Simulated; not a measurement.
**NiH2O2 (model structure): what the settings do to the optical spectrum**

Settings are changed, step by step, from a base run on NiH2O2 (model structure). The structure is a model built here, which may or may not match a known phase.

Program: an electronic-structure code. Level of theory: DFT, PBE, plane-wave PAW, default files, scalar-relativistic, independent-particle optical response without local fields. Results are calculated unless marked as measured.

## 1. Set-up

The cell holds 5 atoms: 1 Ni, 2 O and 2 H. Its edges and angles: a = 3.036 Å, b = 3.036 Å, c = 31.379 Å, α = 90.0°, β = 90.0°, γ = 59.8°. All Mg replaced by Ni in a single layer of MgH2O2. Vacuum lies along c. The height across the vacuum is the one that the program set for its solve, not the one typed.

## 2. Relaxation

The structure was built or cut out here, so it is relaxed before any spectrum is computed.

This step: DFT, PBE, plane-wave PAW, default files, scalar-relativistic, relaxation.

Input file input.yaml:

```yaml
crystal:
  lattice:
    - [3.03551772, 0.0, 0.0]
    - [1.52781565, 2.62300345, 0.0]
    - [0.0, 0.0, 19.97103023]
  atoms:
    - { symbol: Ni, position: [0.32734111, 0.33081311, 0.5], spin: 1.0 }
    - { symbol: O, position: [0.0, 0.0, 0.55013869] }
    - { symbol: O, position: [0.65815421, 0.65815421, 0.44986131] }
    - { symbol: H, position: [0.91421383, 0.07616783, 0.5948791] }
    - { symbol: H, position: [0.58198638, 0.74394038, 0.4051209] }
  periodic: [true, true, false]
magnetization:
  spin_polarized: true
kpoints:
  mp_grid: { grid: [10, 10, 1] }
scf:
  occupations: { method: fermi_dirac, width: 0.05 }
hamiltonian:
  xc: pbe
  pseudopotentials: { kind: paw }
output:
  forces: true
  stress: true
relax:
  f_tol: 0.02
  max_steps: 50
  cell: {}
```

Started as:

```console
dft run input.yaml --threads 4 --pin off --max-ram 8192MiB --backend cpu --events-out ev --progress --plain --runs-dir out
```

Numbers of over 12 decimals in the logs are rounded to 6 here.

Output:

```text
[...]
cell:  # Å, volume = 271.0648 Å³
    - [3.158298, -0.00599181, 0]
    - [1.584435, 2.732114, 0]
    - [0, 0, 31.379333]
  atoms:
    - { symbol: Ni, position: [0.296339, 0.361815, 0.318219] }
    - { symbol: O, position: [-0.036987, 0.028484, 0.349959] }
    - { symbol: O, position: [0.629670, 0.695141, 0.286480] }
    - { symbol: H, position: [0.962998, 0.028479, 0.380811] }
    - { symbol: H, position: [0.629676, 0.695156, 0.255628] }
[key lines of the parts left out:]
SCF converged after 10 iterations
Magnetization: 2.0000 μB (17.0000 up, 15.0000 down)
Free energy (F): -7005.448697 eV
Fermi energy:    -1.941086 eV
P = ½ c Tr σ = 0.0031 N/m
```

Run time: 27 s. Hardware: 4 threads of AMD EPYC 9R45, shared host; peak memory 0.81 GiB; 1.7 min of CPU time.

With the open boundary the program solves in a cell lengthened to 31.4 Å along the normal; volumes below are of that cell.

Relaxation path:

```csv
step,energy less that of the first step (eV),largest force component (eV/Å),volume (Å³)
1,0.0000,2.2987,249.85
2,-0.1669,0.5069,256.72
3,-0.2157,0.3623,265.94
4,-0.2281,0.2465,269.80
5,-0.2262,0.5344,269.45
6,-0.2332,0.0456,268.62
7,-0.2337,0.0053,268.24
8*,-0.2579,0.0035,268.24
9,-0.2572,0.0098,270.54
10,-0.2568,0.0006,271.06
11*,-0.2593,0.0009,271.06
```

Relaxation steps marked * repeat the geometry before them on a plane-wave basis chosen anew for their cell, so energy and pressure can jump there. Relaxation step 5 was tried and not accepted.

The run keeps the 2 symmetry operations that it works with, so distortions that break them were not tested.

```csv
cell as run,before,after,change
a (Å),3.036,3.158,+4.0 %
b (Å),3.036,3.158,+4.0 %
γ (°),59.78,60.00,+0.4 %
```

The atoms that moved most (Å, along periodic axes as changes of fractional coordinates times the final cell, across vacuum about the mean position):

```csv
atom,dx,dy,dz,length
H5,0.073,-0.134,-0.069,0.167
H4,0.079,-0.131,0.069,0.167
O2,-0.072,0.078,-0.005,0.106
O3,-0.031,0.101,0.005,0.106
Ni1,-0.049,0.085,0.000,0.098
```

Final coordinates:

```cif
data_structure
_symmetry_space_group_name_H-M 'P 1'
_symmetry_Int_Tables_number 1
_cell_length_a 3.1583
_cell_length_b 3.1583
_cell_length_c 31.3793
_cell_angle_alpha 90.000
_cell_angle_beta 90.000
_cell_angle_gamma 59.998
_cell_volume 271.06
loop_
_atom_site_label
_atom_site_type_symbol
_atom_site_fract_x
_atom_site_fract_y
_atom_site_fract_z
_atom_site_occupancy
Ni1 Ni 0.29634 0.36182 0.31822 1
O2 O 0.96301 0.02848 0.34996 1
O3 O 0.62967 0.69514 0.28648 1
H4 H 0.96300 0.02848 0.38081 1
H5 H 0.62968 0.69516 0.25563 1
```

The relaxation ends with a largest force component of 9.4e-4 eV/Å.

## 3. Spectrum

The spectrum is a sum over vertical transitions between filled and empty bands at the fixed density, so many empty bands are needed.

This step: DFT, PBE, plane-wave PAW, default files, scalar-relativistic, independent-particle optical response without local fields.

Input file input.yaml:

```yaml
crystal:
  lattice:
    - [3.1582978402, -0.0059918063, 0.0]
    - [1.5844349408, 2.732114029, 0.0]
    - [0.0, 0.0, 18.93]
  atoms:
    - { symbol: Ni, position: [0.2963389558, 0.3618152562, 0.5], spin: 1.0 }
    - { symbol: O, position: [-0.0369868534, 0.0284843333, 0.5526135034] }
    - { symbol: O, position: [0.6296698787, 0.6951410654, 0.4473864966] }
    - { symbol: H, position: [0.9629979369, 0.0284786, 0.6037551761] }
    - { symbol: H, position: [0.629675612, 0.6951562751, 0.3962448239] }
magnetization:
  spin_polarized: true
kpoints:
  mp_grid: { grid: [10, 10, 1] }
scf:
  occupations: { method: gaussian, width: 0.02 }
hamiltonian:
  xc: pbe
  pseudopotentials: { kind: paw }
output:
  optics:
    e_range: [0, 20]
    de: 0.05
    sigma: 0.1
    nscf_kmesh: { grid: [15, 15, 1] }
    bands: { spectra_wanted_up_to: 20 }
```

Output:

```text
[...]
Crystal: 5 atoms, lattice volume = 163.523 Å³
Basis set: ecut = 420 eV, 3147 PW (Γ)
Bands: 22, of which v1, the nominal top of the filled ones, is band 16 counted from 1 (15 counted from 0)
[...]
k-points: 31 of 100
[...]
SCF 1 converged in 15 iterations: F = -7005.448719 eV  dr2 = 4.60e-14
[...]
SCF converged after 15 iterations
Magnetization: 2.0000 μB (17.0000 up, 15.0000 down)
[...]
Free energy (F): -7005.448719 eV
[...]
Fermi energy:    0.351533 eV
[...]
(head of the table of spectra)
# eps_inf(xx yy zz) = 1.891500 1.891511 1.742920
# eps_inf_bands = all
# eps_inf_summed_bands(xx yy zz) = 1.859029 1.859040 1.713816
# eps_inf_completed(xx yy zz) = 1.891500 1.891511 1.742920
# k_sum = mesh_cells
# eps2_relative_error = 0.0007
# eps_inf_relative_error = 0.0043
# f_sum_n_eff(xx yy zz) = 12.522627 12.522711 13.598721 of n_electrons = 32.000000
# f_sum_n_eff_momentum_only(xx yy zz) = 10.591260 10.590957 11.581253
# n_bands = 76
# n_bands_set_by = photon_energy
# valid_up_to_ev = 26.237728
# evaluated_top_ev = 136.550000
# all_electron_strengths = true
# band_completion = completed
# lanczos_steps = 7
# wanted_up_to_ev = 20.000000
# change_inside_cells = 0.0003 (estimated)
```

Wall time 21 s (4 threads); peak memory 2 GiB; 81 s of CPU time.

Numbers from this step:

| Property | Result |
| --- | --- |
| magnetization | 2.000 μB |
| absolute magnetization | 2.044 μB |
| site moments | 1.597, 0.07159, 0.07159, 0.001400, 0.001400 μB |
| static polarisability along x | 1.343 Å |
| onset (0.5 % absorbance, or the direct gap if higher) | 1.688 eV |
| strongest absorbance peak | 12.61 eV |
| peak absorbance | 9.066 % |
| least direct gap on the mesh | 1.096 eV |
| bands summed | 76 |
| spectra valid up to | 26.24 eV |
| program's estimate of the k-sum error in Im epsilon | 0.07 % |
| electrons in the f-sum | 12.52 |

The absorbance of the free sheet, E ∥ x or y has structure finer than the step of the table below, so its rows give means over 0.5 eV, whole bins alone (the curve runs from 0 to 20 eV). Peaks (eV: height): 2.30: 1.89, 5.05: 7.63, 5.40: 7.83, 12.60: 9.06, 16.40: 8.21.

Table of absorbance of the free sheet, E ∥ x or y by photon energy; means over each step:

photon energy (eV), absorbance of the free sheet, E ∥ x or y (%) and a bar:
```
      0.5       0.00 
      1.0       0.01 
      1.5       0.21 #
      2.0       1.25 ####
      2.5       1.09 ####
      3.0       0.43 ##
      3.5       0.80 ###
      4.0       1.61 ######
      4.5       2.72 ##########
      5.0       5.96 #####################
      5.5       6.51 #######################
      6.0       3.01 ###########
      6.5       1.48 #####
      7.0       1.39 #####
      7.5       1.58 ######
      8.0       1.96 #######
      8.5       2.49 #########
      9.0       3.42 ############
      9.5       3.82 ##############
     10.0       3.98 ##############
     10.5       3.99 ##############
     11.0       4.29 ###############
     11.5       4.69 #################
     12.0       5.42 ###################
     12.5       8.16 #############################
     13.0       8.38 ##############################
     13.5       7.33 ##########################
     14.0       7.19 ##########################
     14.5       6.07 ######################
     15.0       6.32 #######################
     15.5       7.19 ##########################
     16.0       7.91 ############################
     16.5       7.92 ############################
     17.0       6.42 #######################
     17.5       5.36 ###################
     18.0       4.89 ##################
     18.5       4.10 ###############
     19.0       4.39 ################
     19.5       4.92 ##################
```

## 4. Sum at the mesh points, 13×13×1

Without k·p interpolation the sum runs over the mesh points alone, as most programs do it; it is cheaper and noisier.

input.yaml: that of step 3 with these lines changed.

```diff
@@ -25,3 +25,4 @@
     sigma: 0.1
-    nscf_kmesh: { grid: [15, 15, 1] }
+    nscf_kmesh: { grid: [13, 13, 1] }
+    kdotp_interpolation: "off"
     bands: { spectra_wanted_up_to: 20 }
```

Output:

```text
[...]
Crystal: 5 atoms, lattice volume = 163.523 Å³
Basis set: ecut = 420 eV, 3147 PW (Γ)
Bands: 22, of which v1, the nominal top of the filled ones, is band 16 counted from 1 (15 counted from 0)
[...]
k-points: 31 of 100
[...]
SCF 1 converged in 15 iterations: F = -7005.448719 eV  dr2 = 4.60e-14
[...]
SCF converged after 15 iterations
Magnetization: 2.0000 μB (17.0000 up, 15.0000 down)
[...]
Free energy (F): -7005.448719 eV
[...]
Fermi energy:    0.351533 eV
[...]
(head of the table of spectra)
# eps_inf(xx yy zz) = 1.891516 1.891501 1.742843
# eps_inf_bands = all
# eps_inf_summed_bands(xx yy zz) = 1.858995 1.858980 1.713745
# eps_inf_completed(xx yy zz) = 1.891516 1.891501 1.742843
# k_sum = mesh_points (output.optics.kdotp_interpolation: off)
# eps_inf_relative_error = 0.0005
# f_sum_n_eff(xx yy zz) = 12.518783 12.518765 13.600607 of n_electrons = 32.000000
# f_sum_n_eff_momentum_only(xx yy zz) = 10.587625 10.587634 11.584446
# n_bands = 76
# n_bands_set_by = photon_energy
# valid_up_to_ev = 26.237728
# evaluated_top_ev = 136.500000
# all_electron_strengths = true
# band_completion = completed
# lanczos_steps = 7
# wanted_up_to_ev = 20.000000
```

It took 12 s on 4 threads; peak memory 1.3 GiB.

The sum runs over mesh points 0.18 Å⁻¹ apart with no interpolation, so peaks are partly noise of the mesh and static values carry its error.

The absorbance of the free sheet has structure finer than the step of the table below, so its rows give means over 0.5 eV, whole bins alone (the curve runs from 0 to 20 eV). Peaks (eV: height): base run 2.30: 1.89, 5.05: 7.63, 5.40: 7.83, 12.60: 9.06, 16.40: 8.21; sum at the mesh points, 13×13×1 5.05: 7.48, 5.40: 7.89, 12.55: 9.73, 13.00: 9.26, 15.75: 8.44, 16.40: 9.31, 16.80: 8.26.

The runs together. The absorbance of the free sheet by photon energy; means over each step:

```csv
photon energy (eV),base run (%),"sum at the mesh points, 13×13×1 (%)"
0.5,0,0
1.0,0.00575,0.00565
1.5,0.205,0.188
2.0,1.25,1.26
2.5,1.09,1.11
3.0,0.431,0.410
3.5,0.801,0.798
4.0,1.61,1.73
4.5,2.72,2.55
5.0,5.96,6.03
5.5,6.51,6.41
6.0,3.01,3.09
6.5,1.48,1.38
7.0,1.39,1.51
7.5,1.58,1.55
8.0,1.96,1.95
8.5,2.49,2.55
9.0,3.42,3.24
9.5,3.82,3.89
10.0,3.98,3.97
10.5,3.99,4.05
11.0,4.29,4.38
11.5,4.69,4.42
12.0,5.42,5.62
12.5,8.16,8.19
13.0,8.38,8.26
13.5,7.33,7.37
14.0,7.19,7.18
14.5,6.07,6.14
15.0,6.32,6.17
15.5,7.19,7.28
16.0,7.91,7.84
16.5,7.92,7.89
17.0,6.42,6.55
17.5,5.36,5.20
18.0,4.89,5.11
18.5,4.10,3.91
19.0,4.39,4.33
19.5,4.92,5.16
```

The static polarisability stays at 1.34 Å and the least direct gap stays at 1.10 eV, in 56 % of the base run's time.

## 5. Spin-orbit coupling

Spin-orbit coupling splits p, d and f bands, most on heavy atoms, and doubles the states to solve for.

This step: DFT, PBE, plane-wave PAW, default files, with spin-orbit coupling, independent-particle optical response without local fields.

input.yaml: that of step 4 with these lines changed.

```diff
@@ -6,3 +6,3 @@
   atoms:
-    - { symbol: Ni, position: [0.2963389558, 0.3618152562, 0.5], spin: 1.0 }
+    - { symbol: Ni, position: [0.2963389558, 0.3618152562, 0.5], spin: 1.0, spin_axis: [0.0, 0.0, 1.0] }
     - { symbol: O, position: [-0.0369868534, 0.0284843333, 0.5526135034] }
@@ -12,3 +12,4 @@
 magnetization:
-  spin_polarized: true
+  noncollinear: true
+  spin_orbit: true
 kpoints:
@@ -19,3 +20,3 @@
   xc: pbe
-  pseudopotentials: { kind: paw }
+  pseudopotentials: { kind: paw_fr }
 output:
@@ -25,4 +26,3 @@
     sigma: 0.1
-    nscf_kmesh: { grid: [13, 13, 1] }
-    kdotp_interpolation: "off"
+    nscf_kmesh: { grid: [15, 15, 1] }
     bands: { spectra_wanted_up_to: 20 }
```

Output:

```text
[...]
Warning: scf.convergence.dr2_threshold = 1e-7 eV is looser than 1e-11 eV, the default for `output.optics` on PAW and all-electron files: empty levels that such a close leaves unsettled move lines of the spectra; set scf.convergence.dr2_threshold to the tightest value that every SCF of the run reaches
[...]
Crystal: 5 atoms, lattice volume = 163.523 Å³
Basis set: ecut = 420 eV, 3147 PW (Γ)
Bands: 42, of which v1, the nominal top of the filled ones, is band 32 counted from 1 (31 counted from 0)
[...]
k-points: 31 of 100 (time reversal used)
[...]
SCF 1 converged in 15 iterations: F = -7005.763576 eV  dr2 = 6.53e-10
[...]
SCF converged after 15 iterations
[...]
Magnetization: |M| = 1.9941 μB,  M = (+0.0000, +0.0000, +1.9941) μB
[...]
Free energy (F): -7005.763576 eV
[...]
Fermi energy:    0.371756 eV
[...]
(head of the table of spectra)
# eps_inf(xx yy zz) = 1.892065 1.892073 1.743250
# eps_inf_bands = all
# eps_inf_summed_bands(xx yy zz) = 1.858306 1.858313 1.713312
# eps_inf_completed(xx yy zz) = 1.892065 1.892073 1.743250
# k_sum = mesh_cells
# eps2_relative_error = 0.0007
# eps_inf_relative_error = 0.0043
# f_sum_n_eff(xx yy zz) = 12.349604 12.349505 13.482634 of n_electrons = 32.000000
# f_sum_n_eff_momentum_only(xx yy zz) = 10.460503 10.460941 11.486478
# n_bands = 148
# n_bands_set_by = photon_energy
# valid_up_to_ev = 25.761653
# evaluated_top_ev = 136.200000
# all_electron_strengths = true
# band_completion = completed
# lanczos_steps = 7
# wanted_up_to_ev = 20.000000
# change_inside_cells = 0.0003 (estimated)
```

Wall time 97 s (4 threads); peak memory 3.3 GiB; 5.9 min of CPU time.

Read-outs, printed or worked out from the files:

| Property | Result |
| --- | --- |
| magnetization | 1.994 μB |
| absolute magnetization | 2.041 μB |
| static polarisability along x | 1.344 Å |
| onset (0.5 % absorbance, or the direct gap if higher) | 1.686 eV |
| peak absorbance | 9.078 % |
| least direct gap on the mesh | 1.056 eV |
| bands summed | 148 |
| spectra valid up to | 25.76 eV |
| electrons in the f-sum | 12.35 |

The absorbance of the free sheet has structure finer than the step of the table below, so its rows give means over 0.5 eV, whole bins alone (the curve runs from 0 to 20 eV). Peaks (eV: height): base run 2.30: 1.89, 5.05: 7.63, 5.40: 7.83, 12.60: 9.06, 16.40: 8.21; spin-orbit coupling 2.30: 1.82, 5.05: 7.61, 5.40: 7.79, 12.60: 9.08, 16.40: 8.23.

The runs together. Absorbance of the free sheet against photon energy; means over each step:

```csv
photon energy (eV),base run (%),spin-orbit coupling (%)
0.5,0,0
1.0,0.00575,0.00619
1.5,0.205,0.212
2.0,1.25,1.24
2.5,1.09,1.08
3.0,0.431,0.444
3.5,0.801,0.812
4.0,1.61,1.60
4.5,2.72,2.71
5.0,5.96,5.94
5.5,6.51,6.50
6.0,3.01,3.02
6.5,1.48,1.48
7.0,1.39,1.39
7.5,1.58,1.58
8.0,1.96,1.96
8.5,2.49,2.49
9.0,3.42,3.42
9.5,3.82,3.83
10.0,3.98,3.97
10.5,3.99,4.01
11.0,4.29,4.29
11.5,4.69,4.68
12.0,5.42,5.43
12.5,8.16,8.17
13.0,8.38,8.35
13.5,7.33,7.35
14.0,7.19,7.17
14.5,6.07,6.09
15.0,6.32,6.33
15.5,7.19,7.19
16.0,7.91,7.90
16.5,7.92,7.92
17.0,6.42,6.42
17.5,5.36,5.34
18.0,4.89,4.90
18.5,4.10,4.10
19.0,4.39,4.38
19.5,4.92,4.93
```

The static polarisability stays at 1.34 Å, the least direct gap goes from 1.10 to 1.06 eV, the onset stays at 1.69 eV and the strongest peak stays at 12.6 eV, at 4.6 times the base run's time.

(Part 1 of 2 ends here.)

[Logs are printed without paths, hosts, clocks, repeated set-up lines and the standing remarks that a program may print on its own settings, such as how far it seeks lower states.]

[Hosts, paths, dates, database ids (printed as entryN), source tags and the programs' standing remarks are cut or masked in the printed files.]
